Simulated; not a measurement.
# CeAl3Cu: parallel and opposed starts

Aim: find out whether CeAl3Cu carries moments, and which collinear order costs least.

Program: an electronic-structure code. Level of theory: PBE with U = 6 eV on Ce f; plane-wave spin-polarised DFT, collinear, default PAW files, self-consistent single point. Results are calculated unless marked as measured.

Report form: the programs' logs are mostly left out.

In doubt: a part-filled 4f shell, where there is one, can sit in one of many states (steps 2, 3, 5, 6), so energies may not be the lowest and differences between runs may mislead; couplings from runs with rigid moments are approximate, which bears on exchange couplings and what follows from them; derivatives with an open 4f shell can jump between states (in some of the runs), which bears on exchange couplings and what follows from them.

## Step 1: The structure

Symmetry: I4mm, No. 107, tetragonal system. Conventional cell: a = 4.227 Å, b = 4.227 Å, c = 10.624 Å, α = 90.00°, β = 90.00°, γ = 90.00°. Ce has 12 Al at 3.14 to 3.40 Å and 4 Cu at 3.31 Å nearest. Nearest to Al lie 1 Cu at 2.39 Å and 4 Al at 2.70 Å and 4 Ce at 3.14 Å. Nearest to Al lie 2 Cu at 2.45 Å and 6 Al at 2.70 to 2.99 Å and 4 Ce at 3.39 to 3.40 Å. Nearest to Cu lie 5 Al at 2.39 to 2.45 Å and 4 Ce at 3.31 Å. Farther neighbours are not listed.

As a file:

```cif
data_structure
_symmetry_space_group_name_H-M 'P 1'
_symmetry_Int_Tables_number 1
_cell_length_a 6.0949
_cell_length_b 6.0949
_cell_length_c 6.0949
_cell_angle_alpha 139.424
_cell_angle_beta 139.424
_cell_angle_gamma 58.729
_cell_volume 94.89
loop_
_atom_site_label
_atom_site_type_symbol
_atom_site_fract_x
_atom_site_fract_y
_atom_site_fract_z
_atom_site_occupancy
Ce1 Ce 0.98403 0.98403 0.00000 1
Al2 Al 0.39269 0.39269 0.00000 1
Al3 Al 0.23473 0.73473 0.50000 1
Al4 Al 0.73473 0.23473 0.50000 1
Cu5 Cu 0.61810 0.61810 0.00000 1
```

## Step 2: Order 1, typed as ferro +

The first start has every moment pointing the same way.

input.yaml reads:

```yaml
crystal:
  lattice:
    - [-2.1133248, 2.1133248, 5.31179503]
    - [2.1133248, -2.1133248, 5.31179503]
    - [2.1133248, 2.1133248, -5.31179503]
  atoms:
    - { symbol: Ce, position: [0.98403421, 0.98403421, 0.0], spin: 1.0 }
    - { symbol: Al, position: [0.39268783, 0.39268783, 0.0] }
    - { symbol: Al, position: [0.23473363, 0.73473363, 0.5] }
    - { symbol: Al, position: [0.73473363, 0.23473363, 0.5] }
    - { symbol: Cu, position: [0.61810068, 0.61810068, 0.0] }
magnetization:
  spin_polarized: true
kpoints:
  mp_grid: { grid: [16, 16, 16] }
hamiltonian:
  xc: pbe
  hubbard: { sites: [{ species: Ce, l: f, u_eff: 6.0 }] }
scf:
  occupations: { method: fermi_dirac, width: 0.1 }
checkpoint:
  write: ground.run
  compress: false
  write_wavefunctions: false
  write_every: 100000
```

On the command line:

```sh
dft run input.yaml --threads 4 --pin off --max-ram 8192MiB --backend cpu --events-out ev --progress --plain --runs-dir out
```

It took 3 min on 4 threads of Arm Neoverse V2, shared host; peak memory 2.4 GiB; 11 min of CPU time.

Site moment by atom:

```
atom  site moment (μB)
 Ce1             0.987
 Al2            -0.003
 Al3            -0.003
 Al4            -0.003
 Cu5            -0.003
```

The run ends ferromagnetic, with moments up to 0.987 μB.

## Step 3: Start 2: antiferro q=(1/2,1/2,1/2) +−

Wavevectors q are in fractions of the reciprocal vectors of the first cell as typed.

Opposed moments come next; the k mesh has the same density, so that energies compare.

To compare like with like, the orbital state of the lowest run so far is carried over.

This order needs a doubled cell of 10 atoms.

input.yaml reads:

```yaml
crystal:
  lattice:
    - [-4.2266496, 4.2266496, 10.62359006]
    - [0.0, 0.0, 10.62359006]
    - [0.0, 4.2266496, 0.0]
  atoms:
    - { symbol: Ce, position: [0.0, 0.98403421, 0.0], spin: 1.0 }
    - { symbol: Ce, position: [0.5, 0.98403421, 0.0], spin: -1.0 }
    - { symbol: Al, position: [0.0, 0.39268783, 0.0] }
    - { symbol: Al, position: [0.5, 0.39268783, 0.0] }
    - { symbol: Al, position: [0.5, 0.73473363, 0.5] }
    - { symbol: Al, position: [0.0, 0.73473363, 0.5] }
    - { symbol: Al, position: [0.0, 0.23473363, 0.5] }
    - { symbol: Al, position: [0.5, 0.23473363, 0.5] }
    - { symbol: Cu, position: [0.0, 0.61810068, 0.0] }
    - { symbol: Cu, position: [0.5, 0.61810068, 0.0] }
magnetization:
  spin_polarized: true
kpoints:
  mp_grid: { grid: [8, 16, 16] }
hamiltonian:
  xc: pbe
  hubbard:
    occupation_matrices:
      a0_more:
        matrix:
          - [0.0045, 0.0, 0.0, 0.0, 0.0, 0.0, 0.0]
          - [0.0, 0.0033, 0.0, 0.0, 0.0, 0.0009, 0.0]
          - [0.0, 0.0, 0.0033, 0.0, 0.0, 0.0, -0.0009]
          - [0.0, 0.0, 0.0, 0.0046, 0.0, 0.0, 0.0]
          - [0.0, 0.0, 0.0, 0.0, 0.988, 0.0, 0.0]
          - [0.0, 0.0009, 0.0, 0.0, 0.0, 0.0035, 0.0]
          - [0.0, 0.0, -0.0009, 0.0, 0.0, 0.0, 0.0035]
      a0_less:
        matrix:
          - [0.0042, 0.0, 0.0, 0.0, 0.0, 0.0, 0.0]
          - [0.0, 0.0031, 0.0, 0.0, 0.0, 0.0008, 0.0]
          - [0.0, 0.0, 0.0031, 0.0, 0.0, 0.0, -0.0008]
          - [0.0, 0.0, 0.0, 0.0044, 0.0, 0.0, 0.0]
          - [0.0, 0.0, 0.0, 0.0, 0.0038, 0.0, 0.0]
          - [0.0, 0.0008, 0.0, 0.0, 0.0, 0.0033, 0.0]
          - [0.0, 0.0, -0.0008, 0.0, 0.0, 0.0, 0.0033]
    sites:
      - { site: 0, l: f, u_eff: 6.0, starting_ns: [{ spin: up, occupation_matrix: a0_more }, { spin: down, occupation_matrix: a0_less }] }
      - { site: 1, l: f, u_eff: 6.0, starting_ns: [{ spin: up, occupation_matrix: a0_less }, { spin: down, occupation_matrix: a0_more }] }
scf:
  occupations: { method: fermi_dirac, width: 0.1 }
  lower_state_search: "off"
checkpoint:
  write: ground.run
  compress: false
  write_wavefunctions: false
  write_every: 100000
output:
  write_density: true
  write_potential: true
  elf: true
  volumetric_format: npy
```

Run time: 2.6 min. Hardware: 4 threads; peak memory 3.3 GiB.

Site moment by atom:

```
atom  site moment (μB)
 Ce1             0.986
 Ce2            -0.986
 Al3             0.002
 Al4            -0.002
 Al5             0.000
 Al6             0.000
 Al7             0.000
 Al8             0.000
 Cu9             0.002
Cu10            -0.002
```

The run ends antiferromagnetic, with moments up to 0.986 μB.

## Step 4: Run 3 (antiferro q=(0,1/2,0) +−)

To compare like with like, the orbital state of the lowest run so far is carried over.

This order needs a doubled cell of 10 atoms.

This run holds the same structure in another cell (a 12.190 → 6.095 Å, b 10.624 → 12.190 Å, c 4.227 → 6.095 Å, α 90.0 → 139.4°, β 69.7 → 139.4°, γ 29.4 → 58.7°).

input.yaml, the sections that differ from step 3:

```yaml
crystal:
  lattice:
    - [-2.1133248, 2.1133248, 5.31179503]
    - [4.2266496, -4.2266496, 10.62359006]
    - [2.1133248, 2.1133248, -5.31179503]
  atoms:
    - { symbol: Ce, position: [0.98403421, 0.492017105, 0.0], spin: 1.0 }
    - { symbol: Ce, position: [0.98403421, 0.992017105, 0.0], spin: -1.0 }
    - { symbol: Al, position: [0.39268783, 0.196343915, 0.0] }
    - { symbol: Al, position: [0.39268783, 0.696343915, 0.0] }
    - { symbol: Al, position: [0.23473363, 0.367366815, 0.5] }
    - { symbol: Al, position: [0.23473363, 0.867366815, 0.5] }
    - { symbol: Al, position: [0.73473363, 0.117366815, 0.5] }
    - { symbol: Al, position: [0.73473363, 0.617366815, 0.5] }
    - { symbol: Cu, position: [0.61810068, 0.30905034, 0.0] }
    - { symbol: Cu, position: [0.61810068, 0.80905034, 0.0] }
kpoints:
  mp_grid: { grid: [16, 8, 16] }
# magnetization, hamiltonian, scf, checkpoint: as in step 3
# output: removed
```

It took 4.3 min on 4 threads; peak memory 6.7 GiB.

Residual by cycle:

cycle, log10 residual and a bar from the least value:
```
        1        2.1 ##############################
        2        1.3 ###########################
        3        0.2 #######################
        4        0.2 #######################
        5        0.0 #######################
        6       -1.4 ##################
        7       -1.1 ###################
        8       -2.4 ##############
        9       -3.4 ###########
       10       -4.1 ########
       11       -5.4 ####
       12       -6.5
```

The run was cut off at its time limit.

After 12 cycles the residual stands at 3.1e-7.

## Step 5: Start 4: antiferro q=(0,0,1/2) +−

The density is converged from the given moments; the state reached depends on that start.

The shells start from the occupation matrices of the lowest run so far, in the hope that the orders share one orbital state.

This order needs a doubled cell of 10 atoms.

This run holds the same structure in another cell (a 12.190 → 6.095 Å, b 10.624 → 6.095 Å, c 4.227 → 12.190 Å, α 90.0 → 139.4°, β 69.7 → 139.4°, γ 29.4 → 58.7°).

input.yaml, the sections that differ from step 4:

```yaml
crystal:
  lattice:
    - [-2.1133248, 2.1133248, 5.31179503]
    - [2.1133248, -2.1133248, 5.31179503]
    - [4.2266496, 4.2266496, -10.62359006]
  atoms:
    - { symbol: Ce, position: [0.98403421, 0.98403421, 0.0], spin: 1.0 }
    - { symbol: Ce, position: [0.98403421, 0.98403421, 0.5], spin: -1.0 }
    - { symbol: Al, position: [0.39268783, 0.39268783, 0.0] }
    - { symbol: Al, position: [0.39268783, 0.39268783, 0.5] }
    - { symbol: Al, position: [0.23473363, 0.73473363, 0.25] }
    - { symbol: Al, position: [0.23473363, 0.73473363, 0.75] }
    - { symbol: Al, position: [0.73473363, 0.23473363, 0.25] }
    - { symbol: Al, position: [0.73473363, 0.23473363, 0.75] }
    - { symbol: Cu, position: [0.61810068, 0.61810068, 0.0] }
    - { symbol: Cu, position: [0.61810068, 0.61810068, 0.5] }
kpoints:
  mp_grid: { grid: [16, 16, 8] }
# magnetization, hamiltonian, scf, checkpoint: as in step 4
```

The job ended after 4 min (4 threads; peak memory 5.1 GiB).

The run ends antiferromagnetic, with moments up to 0.990 μB.

## Step 6: Run 5 (ferro +)

An open shell under U can end in several orbital states, so this order is run again from the occupation matrices of the lowest run so far.

input.yaml reads:

```yaml
crystal:
  lattice:
    - [-2.1133248, 2.1133248, 5.31179503]
    - [2.1133248, -2.1133248, 5.31179503]
    - [2.1133248, 2.1133248, -5.31179503]
  atoms:
    - { symbol: Ce, position: [0.98403421, 0.98403421, 0.0], spin: 1.0 }
    - { symbol: Al, position: [0.39268783, 0.39268783, 0.0] }
    - { symbol: Al, position: [0.23473363, 0.73473363, 0.5] }
    - { symbol: Al, position: [0.73473363, 0.23473363, 0.5] }
    - { symbol: Cu, position: [0.61810068, 0.61810068, 0.0] }
magnetization:
  spin_polarized: true
kpoints:
  mp_grid: { grid: [16, 16, 16] }
hamiltonian:
  xc: pbe
  hubbard:
    occupation_matrices:
      a0_more:
        matrix:
          - [0.0045, 0.0, 0.0, 0.0, -0.0003, 0.0, 0.0]
          - [0.0, 0.0033, 0.0, 0.0, 0.0, 0.0009, 0.0]
          - [0.0, 0.0, 0.0033, 0.0, 0.0, 0.0, -0.0009]
          - [0.0, 0.0, 0.0, 0.0047, 0.0, 0.0, 0.0]
          - [-0.0003, 0.0, 0.0, 0.0, 0.988, 0.0, 0.0]
          - [0.0, 0.0009, 0.0, 0.0, 0.0, 0.0035, 0.0]
          - [0.0, 0.0, -0.0009, 0.0, 0.0, 0.0, 0.0035]
      a0_less:
        matrix:
          - [0.0042, 0.0, 0.0, 0.0, 0.0, 0.0, 0.0]
          - [0.0, 0.0031, 0.0, 0.0, 0.0, 0.0008, 0.0]
          - [0.0, 0.0, 0.0031, 0.0, 0.0, 0.0, -0.0008]
          - [0.0, 0.0, 0.0, 0.0043, 0.0, 0.0, 0.0]
          - [0.0, 0.0, 0.0, 0.0, 0.0038, 0.0, 0.0]
          - [0.0, 0.0008, 0.0, 0.0, 0.0, 0.0032, 0.0]
          - [0.0, 0.0, -0.0008, 0.0, 0.0, 0.0, 0.0032]
    sites:
      - { site: 0, l: f, u_eff: 6.0, starting_ns: [{ spin: up, occupation_matrix: a0_more }, { spin: down, occupation_matrix: a0_less }] }
scf:
  occupations: { method: fermi_dirac, width: 0.1 }
  lower_state_search: "off"
checkpoint:
  write: ground.run
  compress: false
  write_wavefunctions: false
  write_every: 100000
```

The job ended after 3.4 min (4 threads; peak memory 3.2 GiB; 13 min of CPU time).

The run ends ferromagnetic, with moments up to 0.987 μB.

It ends on the same state as the earlier run of this order.

## Step 7: Run 6 (antiferro q=(1/2,1/2,1/2) +−)

The same order again, its shells started from the orbital state of the lowest run.

Changes to input.yaml since step 6:

```diff
@@ -2,11 +2,16 @@
   lattice:
-    - [-2.1133248, 2.1133248, 5.31179503]
-    - [2.1133248, -2.1133248, 5.31179503]
-    - [2.1133248, 2.1133248, -5.31179503]
+    - [-4.2266496, 4.2266496, 10.62359006]
+    - [0.0, 0.0, 10.62359006]
+    - [0.0, 4.2266496, 0.0]
   atoms:
-    - { symbol: Ce, position: [0.98403421, 0.98403421, 0.0], spin: 1.0 }
-    - { symbol: Al, position: [0.39268783, 0.39268783, 0.0] }
-    - { symbol: Al, position: [0.23473363, 0.73473363, 0.5] }
-    - { symbol: Al, position: [0.73473363, 0.23473363, 0.5] }
-    - { symbol: Cu, position: [0.61810068, 0.61810068, 0.0] }
+    - { symbol: Ce, position: [0.0, 0.98403421, 0.0], spin: 1.0 }
+    - { symbol: Ce, position: [0.5, 0.98403421, 0.0], spin: -1.0 }
+    - { symbol: Al, position: [0.0, 0.39268783, 0.0] }
+    - { symbol: Al, position: [0.5, 0.39268783, 0.0] }
+    - { symbol: Al, position: [0.5, 0.73473363, 0.5] }
+    - { symbol: Al, position: [0.0, 0.73473363, 0.5] }
+    - { symbol: Al, position: [0.0, 0.23473363, 0.5] }
+    - { symbol: Al, position: [0.5, 0.23473363, 0.5] }
+    - { symbol: Cu, position: [0.0, 0.61810068, 0.0] }
+    - { symbol: Cu, position: [0.5, 0.61810068, 0.0] }
 magnetization:
@@ -14,3 +19,3 @@
 kpoints:
-  mp_grid: { grid: [16, 16, 16] }
+  mp_grid: { grid: [8, 16, 16] }
 hamiltonian:
@@ -39,2 +44,3 @@
       - { site: 0, l: f, u_eff: 6.0, starting_ns: [{ spin: up, occupation_matrix: a0_more }, { spin: down, occupation_matrix: a0_less }] }
+      - { site: 1, l: f, u_eff: 6.0, starting_ns: [{ spin: up, occupation_matrix: a0_less }, { spin: down, occupation_matrix: a0_more }] }
 scf:
```

Elapsed: 3.6 min, on 4 threads; peak memory 5 GiB.

The run was cut off at the time limit after its SCF loop had closed; no result of it is taken.

## Step 8: Energies of the orders

Lowest of the starts tried; no proof of the ground state. Ranking, by row:

```
                 typed order        final state  order kept  energy over the lowest (meV an atom)  energy (meV a magnetic atom)  largest moment (μB)  net moment (μB a cell)  atoms
    antiferro q=(0,0,1/2) +-  antiferromagnetic         yes                                     0                             0                 0.99                       0     10
                     ferro +      ferromagnetic         yes                                 0.039                         0.194                0.987                    1.02      5
antiferro q=(1/2,1/2,1/2) +-  antiferromagnetic         yes                                 0.055                         0.275                0.986                       0     10
```

## Step 9: Against a Heisenberg model

Couplings from a run on the lowest state (rigid moments), the nearest shells, then any above a tenth of the largest J:

```
 pair  distance (Å)  mean J (meV)  range within the shell (meV)
Ce–Ce          4.23       -0.0146                             0
Ce–Ce          5.98       0.00759                             0
Ce–Ce          6.09       0.00792                             0
Ce–Ce          8.45      -0.00588                             0
Ce–Ce          8.54      -0.00611                             0
Ce–Ce          9.45      -0.00178                             0
Ce–Ce         10.42       0.00294                             0
Ce–Ce         10.62      -0.00687                             0
```

With E = −Σ J e·e over ordered pairs, summed pair by pair out to 11.43 Å, the orders cost (meV a magnetic atom):

```
                 typed order  self-consistent  from the couplings
    antiferro q=(0,0,1/2) +-              0.0                 0.0
                     ferro +              0.2                 0.2
antiferro q=(1/2,1/2,1/2) +-              0.3                 0.1
```

## Step 10: Results

```
lowest state found                : antiferromagnetic (typed antiferro q=(0,0,1/2) +−)
largest site moment in that state : 0.990 μB
net moment a cell in that state   : 0 μB
next state                        : ferromagnetic, 0.194 meV a magnetic atom higher
```

What this shows: Of the runs that finished, the antiferromagnetic state from the start «antiferro q=(0,0,1/2) +−» lies lowest, with moments up to 0.990 μB, 0.19 meV a magnetic atom below the next, a ferromagnetic state. The two lowest states lie so close that the mesh, the functional or spin–orbit coupling could swap them. The moments on Ce change by no more than 1 % between the orders, so they keep their size. A coupling run on the lowest state with moments reads a negative rotation (-0.13 meV a cell at q = (0.00, 0.06, 0.38) of its cell, a point of a coarse mesh), so another order, collinear or not, may lie lower; for orders in the ranking the self-consistent energies outweigh this reading. The couplings rank the orders otherwise than the self-consistent runs; why was not tested. Not in the ranking, since the run did not finish: «antiferro q=(0,1/2,0) +−».

**Limits.** Only free energies at a smearing of 0.1 eV are compared; with states at the Fermi level the differences shift at zero width. Only 3 distinct end states were reached, which is no proof of the ground state: further patterns and wavevectors are not in the ranking. The cell is a computed entry of a database, at its computed volume; whether it is the phase that this substance takes at low temperature was not checked, so the results belong to this structure alone. The program's own search for lower states was off in the run that this rests on. Compounds of Ce, Sm and Yb can be of mixed valence; a U then imposes a local moment that the real crystal need not have. Open f shells have many stationary orbital fillings and no spin–orbit coupling acts here, so the state need not be the lowest and spin-only moments miss the orbital part.

[Logs and program files are shortened in this print: banners, set-up blocks, solver, clock and traceback lines can be left out without a mark of their own.]

[Logs are printed without paths, hosts, clocks, repeated set-up lines and the standing remarks that a program may print on its own settings, such as how far it seeks lower states.]

[Hosts, paths, dates, database ids (printed as entryN), source tags and the programs' standing remarks are cut or masked in the printed files.]

[Where a cell is said to come from a database of computed structures, the database is the Materials Project.]
